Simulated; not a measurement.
**CeO2: what the settings do to the optical spectrum**

How far do the settings move the optical read-outs of CeO2?

Method: DFT, PBE+U, plane-wave PAW, default files, scalar-relativistic, independent-particle optical response without local fields.

### 1. The structure

Symmetry: Fm-3m, No. 225, cubic system. Conventional cell: a = 5.407 Å, b = 5.407 Å, c = 5.407 Å, α = 90.00°, β = 90.00°, γ = 90.00°. Nearest to Ce lie 8 O at 2.34 Å. Nearest to O lie 4 Ce at 2.34 Å. Farther neighbours and most contacts between anions are not listed.

### 2. Spectrum

With the density converged, the vertical transitions are summed over the zone.

File input.yaml:

```yaml
crystal:
  lattice:
    - [0.0, 2.70365, 2.70365]
    - [2.70365, 0.0, 2.70365]
    - [2.70365, 2.70365, 0.0]
  atoms:
    - { symbol: Ce, position: [0.0, 0.0, 0.0] }
    - { symbol: O, position: [0.75, 0.75, 0.75] }
    - { symbol: O, position: [0.25, 0.25, 0.25] }
kpoints:
  mp_grid: { grid: [7, 7, 7] }
scf:
  occupations: { method: gaussian, width: 0.02 }
hamiltonian:
  xc: pbe
  pseudopotentials: { kind: paw }
  hubbard: [{ species: Ce, l: f, u_eff: 5 }]
output:
  optics:
    e_range: [0, 40]
    de: 0.05
    sigma: 0.15
    nscf_kmesh: { grid: [10, 10, 10] }
    bands: auto
```

On the command line:

```console
$ dft run input.yaml --threads 2 --pin off --max-ram 5120MiB --backend cpu --events-out ev --progress --plain --runs-dir out
```

Numbers of over 12 decimals in the logs are rounded to 6 here.

Log:

```text
[...]
Crystal: 3 atoms, lattice volume = 39.526 Å³
Basis set: ecut = 420 eV, 749 PW (Γ)
Bands: 16, of which v1, the nominal top of the filled ones, is band 12 counted from 1 (11 counted from 0)
[...]
Space group: Fm-3m (ITA 225), of the structure as read, at distance tolerance 3.4e-5 Å
k-points: 20 of 343
[...]
preconditioner: auto → none  [insulator: Δε(μ)=5.942 eV  Ē_g=15.368 eV  σ=0.020 eV  W_gap=1.00  n_scr=14 (ndim 8)  ℏωp=27.7 eV  f_vac=0.002  D(μ)=0.00/eV (n_scr^D=0)  ε∞_Penn≈4.2]
[...]
SCF converged after 13 iterations
Free energy (F): -7713.841535 eV
[...]
Fermi energy:    12.778043 eV
[...]
Bands: 22, of which v1, the nominal top of the filled ones, is band 12 counted from 1 (11 counted from 0)
[...]
preconditioner: auto → none  [insulator: Δε(μ)=2.468 eV  Ē_g=12.244 eV  σ=0.020 eV  W_gap=1.00  n_scr=14 (ndim 8)  ℏωp=27.7 eV  f_vac=0.037  D(μ)=0.00/eV (n_scr^D=0)  ε∞_Penn≈6.1]
[...]
SCF 2 converged in 4 iterations: F = -7713.841535 eV  dr2 = 4.05e-12
[...]
SCF converged after 17 iterations (13 of them on 16 bands)
Free energy (F): -7713.841535 eV
[...]
Fermi energy:    12.778079 eV
[...]
(head of the table of spectra)
# eps_inf(xx yy zz) = 6.581537 6.581537 6.581537
# eps_inf_bands = all
# eps_inf_summed_bands(xx yy zz) = 6.561090 6.561090 6.561090
# eps_inf_completed(xx yy zz) = 6.581537 6.581537 6.581537
# k_sum = mesh_cells
# eps2_relative_error = 0.0016
# eps_inf_relative_error = 0.0037
# f_sum_n_eff(xx yy zz) = 20.470023 20.470023 20.470023 of n_electrons = 24.000000
# f_sum_n_eff_momentum_only(xx yy zz) = 23.746699 23.746699 23.746699
# n_bands = 60
# n_bands_set_by = photon_energy
# valid_up_to_ev = 47.571578
# evaluated_top_ev = 89.050000
# all_electron_strengths = true
# band_completion = completed
# lanczos_steps = 5
# wanted_up_to_ev = 37.615390
# change_inside_cells = 0.0001 (estimated)
```

Wall time 20 s (2 threads of Arm Neoverse V1, shared host); peak memory 0.77 GiB; 37 s of CPU time.

Numbers from this step:

```
electronic dielectric constant ε∞, mean over x, y and z (by symmetry where fewer were run)                                                          : 6.582
absorption onset, first axis (α over 10⁴ cm⁻¹, or the direct gap if that lies higher)                                                               : 2.576 eV
main peak of Im epsilon, first axis                                                                                                                 : 9.550 eV
centre of weight of the strongest loss peak in the window                                                                                           : 31.92 eV
photocurrent from vertical transitions in a film 500 nm thick on a perfect mirror (two passes), AM1.5G, no front reflection, all carriers collected : 5.290 mA/cm²
least direct gap on the mesh                                                                                                                        : 2.576 eV
bands summed                                                                                                                                        : 60
spectra valid up to                                                                                                                                 : 47.57 eV
program's estimate of the k-sum error in Im epsilon                                                                                                 : 0.16 %
electrons in the f-sum                                                                                                                              : 20.47
```

The Im ε, any direction has structure finer than the step of the table below, so its rows give means over 1 eV, whole bins alone (the curve runs from 0 to 40 eV). Peaks (eV: height): 3.0: 8.84, 6.1: 4.14, 6.9: 5.05, 9.6: 9.24, 11.4: 6.40, 22.2: 2.79, 24.5: 3.10.

The Im ε, any direction by photon energy; means over each step:

| photon energy (eV) | Im ε, any direction |
| --- | --- |
| 1 | 0 |
| 2 | 0.0132 |
| 3 | 5.62 |
| 4 | 4.26 |
| 5 | 3.32 |
| 6 | 3.49 |
| 7 | 3.48 |
| 8 | 3.88 |
| 9 | 8.37 |
| 10 | 6.10 |
| 11 | 5.01 |
| 12 | 2.84 |
| 13 | 1.06 |
| 14 | 0.474 |
| 15 | 0.595 |
| 16 | 0.843 |
| 17 | 0.682 |
| 18 | 1.07 |
| 19 | 2.25 |
| 20 | 2.52 |
| 21 | 2.11 |
| 22 | 2.54 |
| 23 | 2.55 |
| 24 | 2.01 |
| 25 | 2.04 |
| 26 | 1.43 |
| 27 | 1.51 |
| 28 | 0.776 |
| 29 | 0.614 |
| 30 | 0.503 |
| 31 | 0.407 |
| 32 | 0.321 |
| 33 | 0.344 |
| 34 | 0.321 |
| 35 | 0.247 |
| 36 | 0.249 |
| 37 | 0.217 |
| 38 | 0.259 |
| 39 | 0.286 |

### 3. Norm-conserving files

Another family of potentials for the same physics.

This step: DFT, PBE+U, plane waves, norm-conserving files, scalar-relativistic, independent-particle optical response without local fields.

input.yaml, as its differences from that of step 2:

```diff
@@ -15,3 +15,3 @@
   xc: pbe
-  pseudopotentials: { kind: paw }
+  pseudopotentials: { kind: nc }
   hubbard: [{ species: Ce, l: f, u_eff: 5 }]
```

Log:

```text
Error: no pseudopotential record for Ce at <dir> Nothing was run.
  By this build's list the table `kind: nc`, `accuracy: standard` of `hamiltonian.pseudopotentials` has no Ce in this build's library.
Fix: take Ce from another table that serves this run, or name a record of your own for Ce alone.
  `kind`, and `accuracy` or `source` (`level` with this project's own files alone, `core` of norm-conserving files with no table named), under `hamiltonian.pseudopotentials` apply to every element of the deck. For PBE this build's library has files of Ce, which may not all serve this run, under
    kind: nc       accuracy: lanthanide_3plus (`lanthanide_3plus` for 3+ ions alone)
    kind: paw      source: dft or jth, or accuracy: standard or stringent (the limits of `source: dft`: that key's Limitations)
  To change Ce alone, name a record of the deck's `kind` under `hamiltonian.pseudopotentials.paw`, as `Ce: <path>` (`python -m dft.pseudopotential add <file.upf> <file.paw>` makes one from a UPF file).
  `python` is the interpreter of the environment that holds the engine's wheel, or a checkout's `.venv/bin/python`.
```

Elapsed: 0.02 s, on 2 threads; peak memory 0.09 GiB.

The run ended with an error.

The program's message: “Error: no pseudopotential record for Ce at <dir> Nothing was run.”

### 4. Functional revpbe

Against the failed run before it, this one has the functional and the potentials changed.

This step: DFT, revPBE+U, plane-wave PAW, default files, scalar-relativistic, independent-particle optical response without local fields.

input.yaml, as its differences from that of step 3:

```diff
@@ -14,4 +14,4 @@
 hamiltonian:
-  xc: pbe
-  pseudopotentials: { kind: nc }
+  xc: revpbe
+  pseudopotentials: { kind: paw }
   hubbard: [{ species: Ce, l: f, u_eff: 5 }]
```

Total energies of two functionals don't compare.

Log:

```text
[...]
Crystal: 3 atoms, lattice volume = 39.526 Å³
Basis set: ecut = 420 eV, 749 PW (Γ)
Bands: 16, of which v1, the nominal top of the filled ones, is band 12 counted from 1 (11 counted from 0)
[...]
k-points: 20 of 343
[...]
SCF converged after 13 iterations
Free energy (F): -7723.187189 eV
[...]
Fermi energy:    12.877476 eV
[...]
Bands: 22, of which v1, the nominal top of the filled ones, is band 12 counted from 1 (11 counted from 0)
[...]
SCF 2 converged in 4 iterations: F = -7723.187189 eV  dr2 = 4.24e-12
[...]
SCF converged after 17 iterations (13 of them on 16 bands)
Free energy (F): -7723.187189 eV
[...]
Fermi energy:    12.877506 eV
[...]
(head of the table of spectra)
# eps_inf(xx yy zz) = 6.544289 6.544289 6.544289
# eps_inf_bands = all
# eps_inf_summed_bands(xx yy zz) = 6.523911 6.523911 6.523911
# eps_inf_completed(xx yy zz) = 6.544289 6.544289 6.544289
# k_sum = mesh_cells
# eps2_relative_error = 0.0016
# eps_inf_relative_error = 0.0037
# f_sum_n_eff(xx yy zz) = 20.483960 20.483960 20.483960 of n_electrons = 24.000000
# f_sum_n_eff_momentum_only(xx yy zz) = 23.753158 23.753158 23.753158
# n_bands = 60
# n_bands_set_by = photon_energy
# valid_up_to_ev = 47.673553
# evaluated_top_ev = 89.150000
# all_electron_strengths = true
# band_completion = completed
# lanczos_steps = 5
# wanted_up_to_ev = 37.615390
# change_inside_cells = 0.0001 (estimated)
```

Run time: 20 s. Hardware: 2 threads; peak memory 0.77 GiB; 38 s of CPU time.

Read-outs, printed or worked out from the files:

| Property | Result |
| --- | --- |
| electronic dielectric constant ε∞, mean over x, y and z (by symmetry where fewer were run) | 6.544 |
| absorption onset, first axis (α over 10⁴ cm⁻¹, or the direct gap if that lies higher) | 2.582 eV |
| main peak of Im epsilon, first axis | 9.552 eV |
| centre of weight of the strongest loss peak in the window | 31.93 eV |
| photocurrent from vertical transitions in a film 500 nm thick on a perfect mirror (two passes), AM1.5G, no front reflection, all carriers collected | 5.223 mA/cm² |
| least direct gap on the mesh | 2.582 eV |
| spectra valid up to | 47.67 eV |
| electrons in the f-sum | 20.48 |

The Im ε has structure finer than the step of the table below, so its rows give means over 1 eV, whole bins alone (the curve runs from 0 to 40 eV). Peaks (eV: height): base run 3.0: 8.84, 6.1: 4.14, 6.9: 5.05, 9.6: 9.24, 11.4: 6.40, 22.2: 2.79, 24.5: 3.10; functional revpbe 3.0: 8.83, 7.0: 4.97, 9.6: 9.38, 11.3: 6.22, 22.3: 2.83, 24.6: 3.02.

The runs together. Im ε against photon energy; means over each step:

| photon energy (eV) | base run | functional revpbe |
| --- | --- | --- |
| 1 | 0 | 0 |
| 2 | 0.0132 | 0.0123 |
| 3 | 5.62 | 5.59 |
| 4 | 4.26 | 4.27 |
| 5 | 3.32 | 3.33 |
| 6 | 3.49 | 3.37 |
| 7 | 3.48 | 3.34 |
| 8 | 3.88 | 3.63 |
| 9 | 8.37 | 8.43 |
| 10 | 6.10 | 6.18 |
| 11 | 5.01 | 5.05 |
| 12 | 2.84 | 2.84 |
| 13 | 1.06 | 1.06 |
| 14 | 0.474 | 0.456 |
| 15 | 0.595 | 0.534 |
| 16 | 0.843 | 0.813 |
| 17 | 0.682 | 0.718 |
| 18 | 1.07 | 0.982 |
| 19 | 2.25 | 2.21 |
| 20 | 2.52 | 2.55 |
| 21 | 2.11 | 2.15 |
| 22 | 2.54 | 2.53 |
| 23 | 2.55 | 2.58 |
| 24 | 2.01 | 1.96 |
| 25 | 2.04 | 2.15 |
| 26 | 1.43 | 1.44 |
| 27 | 1.51 | 1.52 |
| 28 | 0.776 | 0.778 |
| 29 | 0.614 | 0.618 |
| 30 | 0.503 | 0.499 |
| 31 | 0.407 | 0.411 |
| 32 | 0.321 | 0.329 |
| 33 | 0.344 | 0.347 |
| 34 | 0.321 | 0.323 |
| 35 | 0.247 | 0.252 |
| 36 | 0.249 | 0.249 |
| 37 | 0.217 | 0.216 |
| 38 | 0.259 | 0.258 |
| 39 | 0.286 | 0.285 |

ε∞ goes from 6.58 to 6.54, the least direct gap stays at 2.58 eV, the onset stays at 2.58 eV and the main peak stays at 9.55 eV, at about the same cost.

### 5. Settings drawn wide

A setting or two is moved away from the usual value to see whether the spectrum cares.

This step: DFT, PBE+U, plane-wave PAW, default files, scalar-relativistic, independent-particle optical response without local fields.

input.yaml, as its differences from that of step 4:

```diff
@@ -12,5 +12,6 @@
 scf:
-  occupations: { method: gaussian, width: 0.02 }
+  occupations: { method: methfessel_paxton, width: 0.001 }
+  lower_state_search: "off"
 hamiltonian:
-  xc: revpbe
+  xc: pbe
   pseudopotentials: { kind: paw }
```

Log:

```text
[...]
Crystal: 3 atoms, lattice volume = 39.526 Å³
Basis set: ecut = 420 eV, 749 PW (Γ)
Bands: 16, of which v1, the nominal top of the filled ones, is band 12 counted from 1 (11 counted from 0)
[...]
k-points: 20 of 343
[...]
SCF converged after 13 iterations
[...]
Free energy (F): -7713.841535 eV
[...]
Fermi energy:    12.778081 eV
[...]
Bands: 22, of which v1, the nominal top of the filled ones, is band 12 counted from 1 (11 counted from 0)
[...]
SCF 2 converged in 4 iterations: F = -7713.841535 eV  dr2 = 5.61e-12
[...]
SCF converged after 17 iterations (13 of them on 16 bands)
[...]
Free energy (F): -7713.841535 eV
[...]
Fermi energy:    12.778135 eV
[...]
(head of the table of spectra)
# eps_inf(xx yy zz) = 6.581537 6.581537 6.581537
# eps_inf_bands = all
# eps_inf_summed_bands(xx yy zz) = 6.561090 6.561090 6.561090
# eps_inf_completed(xx yy zz) = 6.581537 6.581537 6.581537
# k_sum = mesh_cells
# eps2_relative_error = 0.0016
# eps_inf_relative_error = 0.0037
# f_sum_n_eff(xx yy zz) = 20.470023 20.470023 20.470023 of n_electrons = 24.000000
# f_sum_n_eff_momentum_only(xx yy zz) = 23.746699 23.746699 23.746699
# n_bands = 60
# n_bands_set_by = photon_energy
# valid_up_to_ev = 47.571578
# evaluated_top_ev = 89.050000
# all_electron_strengths = true
# band_completion = completed
# lanczos_steps = 5
# wanted_up_to_ev = 37.615390
# change_inside_cells = 0.0001 (estimated)
```

Wall time 20 s (2 threads); peak memory 0.77 GiB.

Read-outs, printed or worked out from the files:

| Property | Result |
| --- | --- |
| electronic dielectric constant ε∞, mean over x, y and z (by symmetry where fewer were run) | 6.582 |
| absorption onset, first axis (α over 10⁴ cm⁻¹, or the direct gap if that lies higher) | 2.576 eV |
| main peak of Im epsilon, first axis | 9.550 eV |
| centre of weight of the strongest loss peak in the window | 31.92 eV |
| photocurrent from vertical transitions in a film 500 nm thick on a perfect mirror (two passes), AM1.5G, no front reflection, all carriers collected | 5.290 mA/cm² |
| least direct gap on the mesh | 2.576 eV |
| spectra valid up to | 47.57 eV |
| electrons in the f-sum | 20.47 |

The Im ε has structure finer than the step of the table below, so its rows give means over 1 eV, whole bins alone (the curve runs from 0 to 40 eV). Peaks (eV: height): base run 3.0: 8.84, 6.1: 4.14, 6.9: 5.05, 9.6: 9.24, 11.4: 6.40, 22.2: 2.79, 24.5: 3.10; settings drawn wide 3.0: 8.84, 6.1: 4.14, 6.9: 5.05, 9.6: 9.24, 11.4: 6.40, 22.2: 2.79, 24.5: 3.10.

The runs together. Table of Im ε by photon energy; means over each step:

| photon energy (eV) | base run | settings drawn wide |
| --- | --- | --- |
| 1 | 0 | 0 |
| 2 | 0.0132 | 0.0132 |
| 3 | 5.62 | 5.62 |
| 4 | 4.26 | 4.26 |
| 5 | 3.32 | 3.32 |
| 6 | 3.49 | 3.49 |
| 7 | 3.48 | 3.48 |
| 8 | 3.88 | 3.88 |
| 9 | 8.37 | 8.37 |
| 10 | 6.10 | 6.10 |
| 11 | 5.01 | 5.01 |
| 12 | 2.84 | 2.84 |
| 13 | 1.06 | 1.06 |
| 14 | 0.474 | 0.474 |
| 15 | 0.595 | 0.595 |
| 16 | 0.843 | 0.843 |
| 17 | 0.682 | 0.682 |
| 18 | 1.07 | 1.07 |
| 19 | 2.25 | 2.25 |
| 20 | 2.52 | 2.52 |
| 21 | 2.11 | 2.11 |
| 22 | 2.54 | 2.54 |
| 23 | 2.55 | 2.55 |
| 24 | 2.01 | 2.01 |
| 25 | 2.04 | 2.04 |
| 26 | 1.43 | 1.43 |
| 27 | 1.51 | 1.51 |
| 28 | 0.776 | 0.776 |
| 29 | 0.614 | 0.614 |
| 30 | 0.503 | 0.503 |
| 31 | 0.407 | 0.407 |
| 32 | 0.321 | 0.321 |
| 33 | 0.344 | 0.344 |
| 34 | 0.321 | 0.321 |
| 35 | 0.247 | 0.247 |
| 36 | 0.249 | 0.249 |
| 37 | 0.217 | 0.217 |
| 38 | 0.259 | 0.259 |
| 39 | 0.286 | 0.286 |

ε∞ stays at 6.58, the least direct gap stays at 2.58 eV, the onset stays at 2.58 eV and the main peak stays at 9.55 eV, at about the same cost.

(Continued in part 2 of 2.)

[Logs are printed without paths, hosts, clocks, repeated set-up lines and the standing remarks that a program may print on its own settings, such as how far it seeks lower states.]

[Hosts, paths, dates, database ids (printed as entryN), source tags and the programs' standing remarks are cut or masked in the printed files.]
